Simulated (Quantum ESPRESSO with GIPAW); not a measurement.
# How 27Al shifts follow the surroundings

All values are calculated: GIPAW with PBEsol, plane-wave PAW files from pslibrary 1.0.0 recipes, without spin-orbit coupling and without the macroscopic shape term, which differs by a few ppm between crystals (Quantum ESPRESSO with GIPAW, a patched development version). 

Some cells are computed entries of the Materials Project and may be hypothetical forms.

One Al site from each crystal (a cation's neighbours lie within 1.2 to 1.3 times its shortest bond, with room for larger anions, an anion's are the cations that count it, and covalent partners count by their radii):

| crystal | space group | surroundings | neighbours | mean bond (Å) | σ_iso (ppm) | span (ppm) |
| --- | --- | --- | --- | --- | --- | --- |
| AlN | Fm-3m | AlN6 | 6 | 1.978 | 563.0 | 0.0 |
| Al2O3 | P-31c | AlO6 | 6 | 1.918 | 540.1 | 12.7 |
| Al(OH)3 | Cm | AlO6 | 6 | 1.926 | 531.1 | 14.2 |
| AlH3 | Fd-3m | AlH6 | 6 | 1.716 | 530.0 | 3.1 |
| BaAlBO3F2 | P-62c | AlF2O3 | 5 | 1.820 | 500.1 | 81.2 |
| Al2O3 | R3m | AlO5 | 5 | 1.816 | 495.6 | 94.4 |
| LiAlH4 | C2/c | AlH4 | 4 | 1.658 | 492.9 | 25.5 |
| BaAl2Si2O8 | P-3 | AlO4 | 4 | 1.764 | 491.0 | 12.9 |
| AlN | F-43m | AlN4 | 4 | 1.891 | 430.9 | 0.0 |
| AlAs | F-43m | AlAs4 | 4 | 2.451 | 392.0 | 0.0 |

Ranges by kind of site: O6: 531.1 to 540.1 ppm (2 sites).

**Question.** Estimate the values for two more sites:

| crystal | space group | surroundings | neighbours | mean bond (Å) |
| --- | --- | --- | --- | --- |
| AlH3 | R-3c | AlH6 | 6 | 1.731 |
| AlH3 | Cmcm | AlH6 | 6 | 1.724 |

Calculated:

| crystal | space group | surroundings | neighbours | mean bond (Å) | σ_iso (ppm) | span (ppm) |
| --- | --- | --- | --- | --- | --- | --- |
| AlH3 | R-3c | AlH6 | 6 | 1.731 | 554.9 | 35.6 |
| AlH3 | Cmcm | AlH6 | 6 | 1.724 | 533.2 | 22.6 |

AlH3 (R-3c) differs by 24.8 ppm from the one listed site of the same kind. AlH3 (Cmcm) differs by 3.2 ppm from the one listed site of the same kind.

Measured cost of this study's runs, whether or not they are used above (PBEsol, cutoff 55 Ry), on shared hosts:

| program | run | formula | atoms | k-mesh | hardware | runs | wall time |
| --- | --- | --- | --- | --- | --- | --- | --- |
| Quantum ESPRESSO's pw.x | SCF | various | 2 to 16 | 4×4×2 to 11×11×11 | 4 MPI ranks of Arm Neoverse V1 | 6 | 10 s to 3.2 min each |
| Quantum ESPRESSO's gipaw.x | NMR shieldings | various | 2 to 16 | 4×4×2 to 11×11×11 | 4 MPI ranks of Arm Neoverse V1 | 6 | 2.1 to 14 min each |
| Quantum ESPRESSO's pw.x | SCF | AlH3; AlN | 2 to 24 | 4×4×4 to 9×9×9 | 4 MPI ranks of Arm Neoverse V2 | 4 | 3.9 to 42 s each |
| Quantum ESPRESSO's gipaw.x | NMR shieldings | AlH3; AlN | 2 to 24 | 4×4×4 to 9×9×9 | 4 MPI ranks of Arm Neoverse V2 | 4 | 9.5 s to 6.7 min each |
| Quantum ESPRESSO's pw.x | SCF | AlH3O3 | 14 | 4×4×4 | 4 MPI ranks of Arm Neoverse N1 | 1 | 2.2 min |
| Quantum ESPRESSO's gipaw.x | NMR shieldings | AlH3O3 | 14 | 4×4×4 | 4 MPI ranks of Arm Neoverse N1 | 1 | 14 min |
| Quantum ESPRESSO's pw.x | SCF | Al2O3 | 20 | 4×4×2 | 8 MPI ranks of Arm Neoverse N1 | 1 | 6.5 min |
| Quantum ESPRESSO's gipaw.x | NMR shieldings | Al2O3 | 20 | 4×4×2 | 8 MPI ranks of Arm Neoverse N1 | 1 | 18 min |

Each time is that of one step. Some steps read the files of earlier runs, which need not all be listed here.

[Hosts, paths, dates, database ids (printed as entryN), source tags and the programs' standing remarks are cut or masked in the printed files.]

[This study's Quantum ESPRESSO runs used a patched development version (8.0dev).]
